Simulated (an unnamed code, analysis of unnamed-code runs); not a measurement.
# Charge-transition level of interstitial Mn in Si (LDA)

How near does this set-up come to the measured charge-transition level? Subject: interstitial Mn in Si. Set-up: LDA, 64-site cell, LDA lattice, 420 eV, k: the single point 1/4 1/4 1/4 then 2x2x2 shifted 0.5 0.5 0.5. The model is a cell of 64 host atoms with 1 Mn put in. The level is the Fermi energy at which two charge states have equal formation energy, after a correction for the images of the charge. A local or semilocal functional is the cheapest first rung.

What was measured. (+1/0) level below the conduction-band bottom: 0.42 eV, by DLTS (quoted in “Electronic structure of transition-atom impurities in semiconductors: Substitutional 3d impurities in silicon”, 1983, A. Zunger and U. Lindefelt, quoting earlier work (1981)). The calculation is set beside it at the end.

Method: plane-wave PAW DFT, LDA; relaxation of all atoms of a defect supercell, in the unnamed code.

### Step 1. The starting structure

The cell holds 65 atoms: 64 Si and 1 Mn. Cell: a = 10.804 Å, b = 10.804 Å, c = 10.804 Å, α = 90.0°, β = 90.0°, γ = 90.0°. It derives from Si (space group Fd-3m). Nearest the centre at fractional (0.625, 0.625, 0.125): Mn65 at 0.00 Å, Si52 at 2.34 Å, Si51 at 2.34 Å, Si50 at 2.34 Å, Si49 at 2.34 Å, Si54 at 2.70 Å, Si55 at 2.70 Å, Si53 at 2.70 Å. The cell carries charge +1.

The host's primitive cell comes from a first run (plane-wave PAW DFT, LDA; relaxation of the host's cell and atoms): vectors of 3.820, 3.820 and 3.820 Å. That is 19.70 Å³ an atom, 1.6 % under the diffraction cell's volume. The supercell is built on it.

### Step 2. Relaxation, charge +1

Every later number rests on the structure around the defect, so the atoms are relaxed at the host's lattice first.

Input file relax0/input.yaml:

```yaml
relax:
  f_tol: 0.02
  max_steps: 80
  random_displacement: { amplitude: 0.02, seed: 971 }
crystal:
  lattice:
    - [10.80396092, 0.0, 0.0]
    - [0.0, 10.80396092, 0.0]
    - [0.0, 0.0, 10.80396092]
  atoms:
    - { symbol: Si, position: [0.0, 0.0, 0.25] }
    - { symbol: Si, position: [0.0, 0.25, 0.0] }
    - { symbol: Si, position: [0.25, 0.0, 0.0] }
    - { symbol: Si, position: [0.25, 0.25, 0.25] }
    - { symbol: Si, position: [0.125, 0.125, 0.375] }
    - { symbol: Si, position: [0.125, 0.375, 0.125] }
    - { symbol: Si, position: [0.375, 0.125, 0.125] }
    - { symbol: Si, position: [0.375, 0.375, 0.375] }
    - { symbol: Si, position: [0.0, 0.0, 0.75] }
    - { symbol: Si, position: [0.0, 0.25, 0.5] }
    - { symbol: Si, position: [0.25, 0.0, 0.5] }
    - { symbol: Si, position: [0.25, 0.25, 0.75] }
    - { symbol: Si, position: [0.125, 0.125, 0.875] }
    - { symbol: Si, position: [0.125, 0.375, 0.625] }
    - { symbol: Si, position: [0.375, 0.125, 0.625] }
    - { symbol: Si, position: [0.375, 0.375, 0.875] }
    - { symbol: Si, position: [0.0, 0.5, 0.25] }
    - { symbol: Si, position: [0.0, 0.75, 0.0] }
    - { symbol: Si, position: [0.25, 0.5, 0.0] }
    - { symbol: Si, position: [0.25, 0.75, 0.25] }
    - { symbol: Si, position: [0.125, 0.625, 0.375] }
    - { symbol: Si, position: [0.125, 0.875, 0.125] }
    - { symbol: Si, position: [0.375, 0.625, 0.125] }
    - { symbol: Si, position: [0.375, 0.875, 0.375] }
    - { symbol: Si, position: [0.0, 0.5, 0.75] }
    - { symbol: Si, position: [0.0, 0.75, 0.5] }
    - { symbol: Si, position: [0.25, 0.5, 0.5] }
    - { symbol: Si, position: [0.25, 0.75, 0.75] }
    - { symbol: Si, position: [0.125, 0.625, 0.875] }
    - { symbol: Si, position: [0.125, 0.875, 0.625] }
    - { symbol: Si, position: [0.375, 0.625, 0.625] }
    - { symbol: Si, position: [0.375, 0.875, 0.875] }
    - { symbol: Si, position: [0.5, 0.0, 0.25] }
    - { symbol: Si, position: [0.5, 0.25, 0.0] }
    - { symbol: Si, position: [0.75, 0.0, 0.0] }
    - { symbol: Si, position: [0.75, 0.25, 0.25] }
    - { symbol: Si, position: [0.625, 0.125, 0.375] }
    - { symbol: Si, position: [0.625, 0.375, 0.125] }
    - { symbol: Si, position: [0.875, 0.125, 0.125] }
    - { symbol: Si, position: [0.875, 0.375, 0.375] }
    - { symbol: Si, position: [0.5, 0.0, 0.75] }
    - { symbol: Si, position: [0.5, 0.25, 0.5] }
    - { symbol: Si, position: [0.75, 0.0, 0.5] }
    - { symbol: Si, position: [0.75, 0.25, 0.75] }
    - { symbol: Si, position: [0.625, 0.125, 0.875] }
    - { symbol: Si, position: [0.625, 0.375, 0.625] }
    - { symbol: Si, position: [0.875, 0.125, 0.625] }
    - { symbol: Si, position: [0.875, 0.375, 0.875] }
    - { symbol: Si, position: [0.5, 0.5, 0.25] }
    - { symbol: Si, position: [0.5, 0.75, 0.0] }
    - { symbol: Si, position: [0.75, 0.5, 0.0] }
    - { symbol: Si, position: [0.75, 0.75, 0.25] }
    - { symbol: Si, position: [0.625, 0.625, 0.375] }
    - { symbol: Si, position: [0.625, 0.875, 0.125] }
    - { symbol: Si, position: [0.875, 0.625, 0.125] }
    - { symbol: Si, position: [0.875, 0.875, 0.375] }
    - { symbol: Si, position: [0.5, 0.5, 0.75] }
    - { symbol: Si, position: [0.5, 0.75, 0.5] }
    - { symbol: Si, position: [0.75, 0.5, 0.5] }
    - { symbol: Si, position: [0.75, 0.75, 0.75] }
    - { symbol: Si, position: [0.625, 0.625, 0.875] }
    - { symbol: Si, position: [0.625, 0.875, 0.625] }
    - { symbol: Si, position: [0.875, 0.625, 0.625] }
    - { symbol: Si, position: [0.875, 0.875, 0.875] }
    - { symbol: Mn, position: [0.625, 0.625, 0.125], spin: 4.0 }
  host:
    repeats: [2, 2, 2]
    atoms:
      - { symbol: Si, position: [0.0, 0.0, 0.5] }
      - { symbol: Si, position: [0.0, 0.5, 0.0] }
      # ... 6 more atoms of the perfect host
total_charge: 1
basis:
  ecutwfc: 420
  xc_grid: 2
hamiltonian:
  xc: lda
kpoints:
  mp_grid: { grid: [1, 1, 1], shift: [0.25, 0.25, 0.25] }
magnetization:
  spin_polarized: true
  initial_magnetization: 4
  spin_locking: { lock_magnetization: hard }
scf:
  occupations: { method: fermi_dirac, width: 0.01 }
  max_iter: 120
output:
  forces: true
  charged_corrections:
    epsilon: 13.26
    static_epsilon: 13.26
    defect_position: [0.625, 0.625, 0.125]
checkpoint:
  write: "../relax0.run"
  compress: false
  write_wavefunctions: true
  write_every: 100000
```

Launch:

```
dft run input.yaml --threads 2 --pin off --max-ram 4710MiB --backend cpu --events-out ev --progress --plain --runs-dir out
```

Numbers of over 12 decimals in the logs are rounded to 6 here.

Output:

```text
[... repeated set-up lines and file paths are left out, and long positions are rounded to six places ...]
Engine: dft, aarch64-unknown-linux-gnu
Pseudopotentials: kind: paw
Pseudopotential: Si, paw, valence charge 4, recommended cutoff 420 eV (normal), Si.paw
Pseudopotential: Mn, paw, valence charge 15, recommended cutoff 420 eV (normal), Mn.paw
Functional definition: SPW92
  exchange = slater_x
  correlation = pw_c
Crystal: 65 atoms, lattice volume = 1261.099 Å³
Basis set: ecut = 420 eV, 24573 PW (Γ), exchange–correlation on 150×150×150 points (8 copies of the dense FFT grid, shifted against one another)
Bands: 202, of which v1, the nominal top of the filled ones, is band 135 counted from 1 (134 counted from 0)
Symmetry: 1 space group operations
k-points: 1
Non-local potential: Si, projectors of the file, l = 0: 2, l = 1: 2, l = 2: 2
Non-local potential: Mn, projectors of the file, l = 0: 3, l = 1: 2, l = 2: 3, l = 3: 1
PAW form: soft (Blöchl's): semilocal exchange-correlation on the pseudo side does not see the compensation charge
PAW frozen core: Si, regenerated for the run's functional, and the local potential with it (the file was generated under x = pbe(κ = 0.804, μ = 0.219515), c = pbe(β = 0.066725))
PAW frozen core: Mn, regenerated for the run's functional, and the local potential with it (the file was generated under x = pbe(κ = 0.804, μ = 0.219515), c = pbe(β = 0.066725))
PAW one-centre angular grid: Si, 110 points (default); XC on 64 Gauss nodes
PAW one-centre angular grid: Mn, 590 points (default); XC on 64 Gauss nodes
Initial density: superposition of atomic densities (chi_scale 0.1, normalization cell)
Starting moments: Σ|m| = 4 μB on 1 of 65 sites
Initial wavefunctions: pseudopotential atomic-orbital guess
Functional: x = slater, c = lda
SCF iter   1: F=—  HF=-42805.894883 eV  |F-HF|=—  |Δ(HF+E_count)|=         —  Δρ=2.42e-2 (↑2.35e-2 ↓2.42e-2)  dr2=2.90e1  dr2_m=1.61e-1  M=4.000 μB ∫|m|=4.450 μB  β_m=0.30  ethr=3.10e-3  ⟨swp⟩=6.0  Hψ=1844  notcnv=0  defer=75
preconditioner: auto → Resta (q_TF=auto, 2.110 Å⁻¹)  ε∞=5.5  [insulator: Δε(μ)=0.115 eV  Ē_g=8.011 eV  σ=0.010 eV  W_gap=0.99  n_scr=202 (ndim 8)  ℏωp=16.9 eV  f_vac=0.000  D(μ)=0.70/eV (n_scr^D=0)  ε∞_Penn≈5.5]
spin=Collinear: Resta preconditioning applied to the charge; magnetization (m = ρ↑ − ρ↓) channel mixes plain (no charge-response kernel on spin).
SCF iter   2: F=—  HF=-42802.989976 eV  |F-HF|=—  |Δ(HF+E_count)|=    2.90e0  Δρ=1.80e-2 (↑1.76e-2 ↓1.80e-2)  dr2=1.59e1  dr2_m=1.72e-1  M=4.000 μB ∫|m|=4.452 μB  β_m=0.65  ethr=3.10e-3  ⟨swp⟩=2.5  Hψ=480  notcnv=0  defer=118
SCF iter   3: F=—  HF=-42799.506962 eV  |F-HF|=—  |Δ(HF+E_count)|=    3.48e0  Δρ=7.50e-3 (↑4.73e-3 ↓7.50e-3)  dr2=2.20e0  dr2_m=2.99e-2  M=4.000 μB ∫|m|=4.418 μB  β_m=0.55  ethr=3.10e-3  ⟨swp⟩=2.5  Hψ=687  notcnv=0  defer=120
SCF iter   4: F=—  HF=-42799.373642 eV  |F-HF|=—  |Δ(HF+E_count)|=   1.33e-1  Δρ=4.29e-3 (↑4.29e-3 ↓2.04e-3)  dr2=1.16e-1  dr2_m=8.75e-2  M=4.000 μB ∫|m|=4.438 μB  β_m=0.78  ethr=8.16e-4  ⟨swp⟩=3.0  Hψ=761  notcnv=0  defer=120
SCF iter   5: F=—  HF=-42799.430728 eV  |F-HF|=—  |Δ(HF+E_count)|=         —  Δρ=2.30e-3 (↑2.30e-3 ↓1.28e-3)  dr2=2.09e-2  dr2_m=3.57e-2  M=4.000 μB ∫|m|=4.363 μB  β_m=0.78  ethr=4.30e-5  ⟨swp⟩=2.5  Hψ=724  notcnv=0  defer=120
SCF iter   6: F=—  HF=-42799.425546 eV  |F-HF|=—  |Δ(HF+E_count)|=   5.18e-3  Δρ=6.82e-4 (↑6.82e-4 ↓1.90e-4)  dr2=1.00e-2  dr2_m=9.37e-4  M=4.000 μB ∫|m|=4.350 μB  β_m=0.83  ethr=7.75e-6  ⟨swp⟩=2.5  Hψ=597  notcnv=0  defer=120
SCF iter   7: F=—  HF=-42799.424366 eV  |F-HF|=—  |Δ(HF+E_count)|=   1.18e-3  Δρ=6.17e-5 (↑6.17e-5 ↓5.01e-5)  dr2=4.85e-5  dr2_m=2.26e-5  M=4.000 μB ∫|m|=4.344 μB  β_m=0.92  ethr=3.71e-6  ⟨swp⟩=2.5  Hψ=690  notcnv=0  defer=120
SCF iter   8: F=—  HF=-42799.424369 eV  |F-HF|=—  |Δ(HF+E_count)|=   2.63e-6  Δρ=4.45e-5 (↑4.45e-5 ↓2.75e-5)  dr2=5.50e-5  dr2_m=1.39e-6  M=4.000 μB ∫|m|=4.342 μB  β_m=0.85  ethr=1.80e-8  ⟨swp⟩=2.5  Hψ=682  notcnv=0  defer=120
SCF iter   9: F=—  HF=-42799.424357 eV  |F-HF|=—  |Δ(HF+E_count)|=   1.18e-5  Δρ=1.08e-5 (↑1.08e-5 ↓2.85e-6)  dr2=2.61e-6  dr2_m=3.27e-7  M=4.000 μB ∫|m|=4.342 μB  β_m=0.83  ethr=1.80e-8  ⟨swp⟩=2.0  Hψ=676  notcnv=0  defer=120
SCF iter  10: F=—  HF=-42799.424358 eV  |F-HF|=—  |Δ(HF+E_count)|=   1.15e-6  Δρ=1.61e-5 (↑1.21e-5 ↓1.61e-5)  dr2=1.54e-5  dr2_m=6.80e-8  M=4.000 μB ∫|m|=4.342 μB  β_m=0.92  ethr=9.68e-10  ⟨swp⟩=2.0  Hψ=411  notcnv=0  defer=120
SCF iter  11: F=-42799.424357 eV  HF=-42799.424357 eV  |F-HF|=9.24e-9  |Δ(HF+E_count)|=   8.01e-7  Δρ=3.77e-7 (↑3.77e-7 ↓3.68e-7)  dr2=1.22e-8  dr2_m=3.44e-10  M=4.000 μB ∫|m|=4.342 μB  ethr=9.68e-10  ⟨swp⟩=1.5  Hψ=897  notcnv=0
SCF 1 converged in 11 iterations: F = -42799.424357 eV  dr2 = 1.22e-8
  greatest PAW one-centre occupation: 1.003 electrons in one spin orbital (limit 2), on the Mn atom at site 64 (counted from 0), in its partial waves of l = 1
relax step   1: F+E_penalty+E_count = -42799.42435711 eV  Δ(F+E_penalty+E_count) = +0.000e0 eV  max|allowed force component| = 1.069e0 eV/Å  Δτ_max = 0.0000 Å  (11 SCF iters, dr2 threshold 1.00e-5 eV, accepted)
[... the SCF cycles and remarks between the steps are left out from here to the last step ...]
relax step   2: F+E_penalty+E_count = -42799.71330293 eV  Δ(F+E_penalty+E_count) = -2.889e-1 eV  max|allowed force component| = 4.455e-1 eV/Å  Δτ_max = 0.0603 Å  (8 SCF iters, dr2 threshold 7.15e-5 eV, accepted)
relax step   3: F+E_penalty+E_count = -42799.71099643 eV  Δ(F+E_penalty+E_count) = +2.307e-3 eV  max|allowed force component| = 2.316e-1 eV/Å  Δτ_max = 0.0993 Å  (9 SCF iters, dr2 threshold 1.24e-5 eV, rejected (line search))
relax step   4: F+E_penalty+E_count = -42799.75773203 eV  Δ(F+E_penalty+E_count) = -4.443e-2 eV  max|allowed force component| = 3.335e-2 eV/Å  Δτ_max = 0.0484 Å  (10 SCF iters, accepted)
relax step   5: F+E_penalty+E_count = -42799.74328479 eV  Δ(F+E_penalty+E_count) = +1.445e-2 eV  max|allowed force component| = 7.191e-2 eV/Å  Δτ_max = 0.0217 Å  (8 SCF iters, rejected (line search))
relax step   6: F+E_penalty+E_count = -42799.75819671 eV  Δ(F+E_penalty+E_count) = -4.647e-4 eV  max|allowed force component| = 4.840e-2 eV/Å  Δτ_max = 0.0108 Å  (8 SCF iters, accepted)
SCF iter   1: F=—  HF=-42799.760076 eV  |F-HF|=—  |Δ(HF+E_count)|=         —  Δρ=1.67e-4 (↑1.45e-4 ↓1.67e-4)  dr2=5.87e-4  dr2_m=1.54e-4  M=4.000 μB ∫|m|=4.380 μB  β_m=0.65  ethr=1.15e-6  ⟨swp⟩=5.5  Hψ=1053  notcnv=0  defer=120
SCF iter   2: F=—  HF=-42799.758977 eV  |F-HF|=—  |Δ(HF+E_count)|=   1.10e-3  Δρ=6.56e-5 (↑5.82e-5 ↓6.56e-5)  dr2=7.43e-5  dr2_m=2.16e-5  M=4.000 μB ∫|m|=4.380 μB  β_m=0.61  ethr=2.17e-7  ⟨swp⟩=2.0  Hψ=743  notcnv=0  defer=120
SCF iter   3: F=—  HF=-42799.758999 eV  |F-HF|=—  |Δ(HF+E_count)|=   2.19e-5  Δρ=4.50e-5 (↑4.50e-5 ↓1.84e-5)  dr2=1.45e-5  dr2_m=8.38e-6  M=4.000 μB ∫|m|=4.380 μB  β_m=0.54  ethr=2.75e-8  ⟨swp⟩=3.0  Hψ=683  notcnv=0  defer=120
SCF iter   4: F=—  HF=-42799.758990 eV  |F-HF|=—  |Δ(HF+E_count)|=   8.61e-6  Δρ=1.22e-5 (↑5.71e-6 ↓1.22e-5)  dr2=3.46e-6  dr2_m=5.66e-7  M=4.000 μB ∫|m|=4.380 μB  β_m=0.72  ethr=5.38e-9  ⟨swp⟩=2.5  Hψ=675  notcnv=0  defer=120
SCF iter   5: F=—  HF=-42799.758994 eV  |F-HF|=—  |Δ(HF+E_count)|=   3.66e-6  Δρ=9.53e-6 (↑9.53e-6 ↓6.24e-6)  dr2=4.67e-7  dr2_m=6.46e-7  M=4.000 μB ∫|m|=4.380 μB  β_m=0.86  ethr=1.28e-9  ⟨swp⟩=3.0  Hψ=683  notcnv=0  defer=120
SCF iter   6: F=—  HF=-42799.758994 eV  |F-HF|=—  |Δ(HF+E_count)|=   7.45e-8  Δρ=3.48e-6 (↑3.48e-6 ↓8.92e-7)  dr2=1.32e-7  dr2_m=4.06e-8  M=4.000 μB ∫|m|=4.380 μB  β_m=0.91  ethr=1.73e-10  ⟨swp⟩=3.0  Hψ=702  notcnv=0  defer=120
SCF iter   7: F=—  HF=-42799.758994 eV  |F-HF|=—  |Δ(HF+E_count)|=   1.26e-8  Δρ=9.04e-7 (↑9.04e-7 ↓5.57e-7)  dr2=2.87e-8  dr2_m=7.12e-10  M=4.000 μB ∫|m|=4.380 μB  β_m=0.85  ethr=4.90e-11  ⟨swp⟩=2.0  Hψ=674  notcnv=0  defer=120
SCF iter   8: F=—  HF=-42799.758994 eV  |F-HF|=—  |Δ(HF+E_count)|=   2.37e-8  Δρ=1.71e-6 (↑9.00e-7 ↓1.71e-6)  dr2=1.45e-7  dr2_m=2.04e-9  M=4.000 μB ∫|m|=4.380 μB  β_m=0.93  ethr=1.06e-11  ⟨swp⟩=3.0  Hψ=681  notcnv=0  defer=120
SCF iter   9: F=-42799.758994 eV  HF=-42799.758994 eV  |F-HF|=1.75e-9  |Δ(HF+E_count)|=   7.76e-9  Δρ=2.00e-7 (↑9.45e-8 ↓2.00e-7)  dr2=1.85e-9  dr2_m=3.44e-11  M=4.000 μB ∫|m|=4.380 μB  ethr=1.06e-11  ⟨swp⟩=2.0  Hψ=1122  notcnv=0
SCF 7 converged in 9 iterations: F = -42799.758994 eV  dr2 = 1.85e-9
relax step   7: F+E_penalty+E_count = -42799.75899393 eV  Δ(F+E_penalty+E_count) = -7.972e-4 eV  max|allowed force component| = 8.796e-3 eV/Å  Δτ_max = 0.0084 Å  (9 SCF iters, accepted)
NSCF: frozen V_eff on 1 k-points
the band table was solved once a step of the walk had ended and its energy, with any forces and stress, was formed, with the checks that follow a solve (2056 applications of the Hamiltonian). They found nothing against the state; [...]
SCF converged after 9 iterations
Stability checked in part: among states of this total moment the steps that led to this state did not find it unstable. No probe was made; neither looks for a lower state of another moment (fixed_total_moment; see scf.lower_state_search)
Magnetization: 4.0000 μB (137.0000 up, 133.0000 down)
Absolute magnetization: 4.3850 μB (∫|ρ↑−ρ↓|, with the PAW one-centre terms)
Spin contamination: 0.1494 ħ² per cell (⟨S²⟩ above its minimum at these occupations)
Per-site moments (μB) at R_I (Å): [(0.0038377, 0.964053), (0.00897476, 0.963448), (0.00898841, 0.963469), [... 62 left out ...]
Free energy (F): -42799.758994 eV
Harris-Foulkes:  -42799.758994 eV  (|F-HF|=1.75e-9)
Internal energy: -42799.758993 eV  (E = F + TS)
E sigma→0 (E₀):  -42799.758993 eV
Entropy (-TS):   -0.000001 eV (-0.000 meV/atom)
Fermi energy:    6.554446 (↑ 6.677179, ↓ 6.554446) eV
--- Per-component energies (eV) ---
  E_band       = -37.501786
  E_kinetic    = 2909.886790
  E_local      = -5905.625969  (includes V_loc(G=0)·N_el)
  E_nonlocal   = 1982.094803
  E_hartree    = 2315.297069
  E_xc         = -3621.424188
  E_vxc        = -3162.816537  (∫ρ·V_xc dr)
  E_paw        = -32361.457899  (= ΣΔE_a)
  E_vpaw       = -491.638986  (= ΣTr[D̂ρ^β])
  E_aug_tail   = 0.000344  (compensation charges beyond the density's cutoff)
  E_ewald      = -8124.311062
  E_core_change = 5.781119  (= ΣΔE_core)
  E_smearing   = -0.000001  (= −TS)
  E_closure    = -0.000000  (closes the sum)
  E_deformation_potential = 13.039127  (in the stress; not in F)
  Σ components = -42799.758994   (vs F -42799.758994, Δ=0.00e0)
--- Forces (eV/Å), atoms counted from 1 ---
  atom   1  Si     0.00007651    -0.00038561    -0.00132652
  atom   2  Si    -0.00054159     0.00020663    -0.00121407
  [... 20 atoms left out ...]
  atom  23  Si     0.00082895     0.00149665     0.00212351
  [... 25 atoms left out ...]
  atom  49  Si    -0.00378197    -0.00327477     0.00024037
  atom  50  Si    -0.00249394    -0.00029970    -0.00251703
  atom  51  Si    -0.00013835    -0.00186888    -0.00226495
  atom  52  Si     0.00319414    -0.00043176    -0.00085692
  atom  53  Si    -0.00472073    -0.00390065    -0.00102984
  atom  54  Si    -0.00337343    -0.00101192    -0.00311763
  atom  55  Si     0.00322380    -0.00351142    -0.00330602
  [... 5 atoms left out ...]
  atom  61  Si     0.00163128     0.00478451    -0.00007058
  [... 3 atoms left out ...]
  atom  65  Mn     0.00750512     0.00740261     0.00879550
  max |Σ_I F_I| component: 6.08e-7 eV/Å
--- Charged-cell corrections in eV (Makov–Payne, q = +1.000 e, ε = 13.260) ---
  F (periodic)     = -42799.758994  (uncorrected; the corrections below are reported, never added to it)
  E_corr1          = +0.142594  (monopole, q²α_M/2εL)
  F Makov-Payne    = -42799.616400  (F + E_corr1; no measured alignment; for a localised charge, not one spread in a band: unchecked)
  no potential alignment in this run, which stands beside a crystal: run the host's input off dft write-host-input, and read the two finished runs by dft place-levels (neither reads a slab, a wire or a sheet, whose cell leaves a vacuum)
--- Band table (eV) ---
  k-point 0 ↑: bands = ["-72.9679", "-42.2630", "-42.2608", "-41.8642", [... 194 left out ...] "10.4738", "10.4787", "10.5983", "10.6102"]
  k-point 0 ↓: bands = ["-70.1534", "-39.4509", "-39.4502", "-39.2931", [... 194 left out ...] "10.5286", "10.5286", "10.6215", "10.6409"]
--- Relaxed structure (7 steps of the walk, 5 accepted, 0 SCFs on fresh bases) ---
  F+E_penalty+E_count = -42799.75899393 eV   max|allowed force component| = 8.796e-3 eV/Å
  atoms:
    - { symbol: Si, position: [-6.82052582467084e-5, -1.194918275177366e-5, 0.249589] }
    - { symbol: Si, position: [0.000517, 0.249598, 0.000864] }
    [... 20 atoms left out ...]
    - { symbol: Si, position: [0.377278, 0.624722, 0.124870] }
    [... 25 atoms left out ...]
    - { symbol: Si, position: [0.497001, 0.497036, 0.257096] }
    - { symbol: Si, position: [0.496972, 0.756928, -0.002846] }
    - { symbol: Si, position: [0.756931, 0.496944, -0.002860] }
    - { symbol: Si, position: [0.750186, 0.750416, 0.250578] }
    - { symbol: Si, position: [0.624483, 0.624501, 0.378107] }
    - { symbol: Si, position: [0.624434, 0.877920, 0.124654] }
    - { symbol: Si, position: [0.877695, 0.624532, 0.124716] }
    [... 5 atoms left out ...]
    - { symbol: Si, position: [0.624680, 0.624641, 0.877504] }
    [... 3 atoms left out ...]
    - { symbol: Mn, position: [0.623331, 0.623353, 0.123471] }
```

The job ended after 8.3 min (2 threads of Arm Neoverse V1, shared host; peak memory 2.7 GiB; 16 min of CPU time).

Step by step:

| step | energy less that of the first step (eV) | largest force component (eV/Å) |
| --- | --- | --- |
| 1 | 0.0000 | 1.0694 |
| 2 | -0.2889 | 0.4455 |
| 3 | -0.2866 | 0.2316 |
| 4 | -0.3334 | 0.0334 |
| 5 | -0.3189 | 0.0719 |
| 6 | -0.3338 | 0.0484 |
| 7 | -0.3346 | 0.0088 |

Relaxation steps 3, 5 were tried and not accepted.

The atoms that moved most (Å, from the sites as typed, ahead of the random displacement, the mean shift of all atoms taken out):

| atom | dx | dy | dz | length |
| --- | --- | --- | --- | --- |
| Si51 | 0.075 | -0.033 | -0.033 | 0.089 |
| Si50 | -0.033 | 0.075 | -0.033 | 0.088 |
| Si49 | -0.032 | -0.032 | 0.075 | 0.087 |
| Si48 | 0.024 | -0.048 | -0.048 | 0.072 |
| Si32 | -0.048 | 0.023 | -0.048 | 0.071 |
| Si8 | -0.047 | -0.048 | 0.022 | 0.071 |
| Si28 | -0.022 | -0.021 | -0.021 | 0.036 |
| Si44 | -0.021 | -0.021 | -0.021 | 0.036 |

Neighbours of Mn65 at the end:

| atom | distance (Å) |
| --- | --- |
| Si52 | 2.377 |
| Si50 | 2.410 |
| Si49 | 2.410 |
| Si51 | 2.411 |
| Si61 | 2.657 |
| Si38 | 2.658 |
| Si23 | 2.658 |
| Si55 | 2.748 |
| Si54 | 2.750 |
| Si53 | 2.751 |

Numbers from this step:

- free energy: -42799.7590 eV
- total moment: 4.000 μB
- integral of the absolute spin density: 4.385 μB
- spin contamination: 0.1494

The other runs of this kind differ in structure, charge or spin alone:

| run | outcome | energy less the first (eV) | moment (μB) | time |
| --- | --- | --- | --- | --- |
| relaxation, charge +1 | converged | 0.0000 | 4.00 | 8.3 min |
| relaxation, charge 0 | converged | 6.6578 | 3.00 | 6.7 min |

The relaxation ends 5.1 meV an atom lower than the displaced start, with a largest force component of 0.0088 eV/Å.

[end of part 1 of 2]

[Logs are printed without paths, hosts, clocks, repeated set-up lines and the standing remarks that a program may print on its own settings, such as how far it seeks lower states.]

[Hosts, paths, dates, database ids (printed as entryN), source tags and the programs' standing remarks are cut or masked in the printed files.]

[For some hosts the program warned that the k-mesh of the response run may be too coarse for force constants and the static dielectric constant; such warnings are not shown here.]
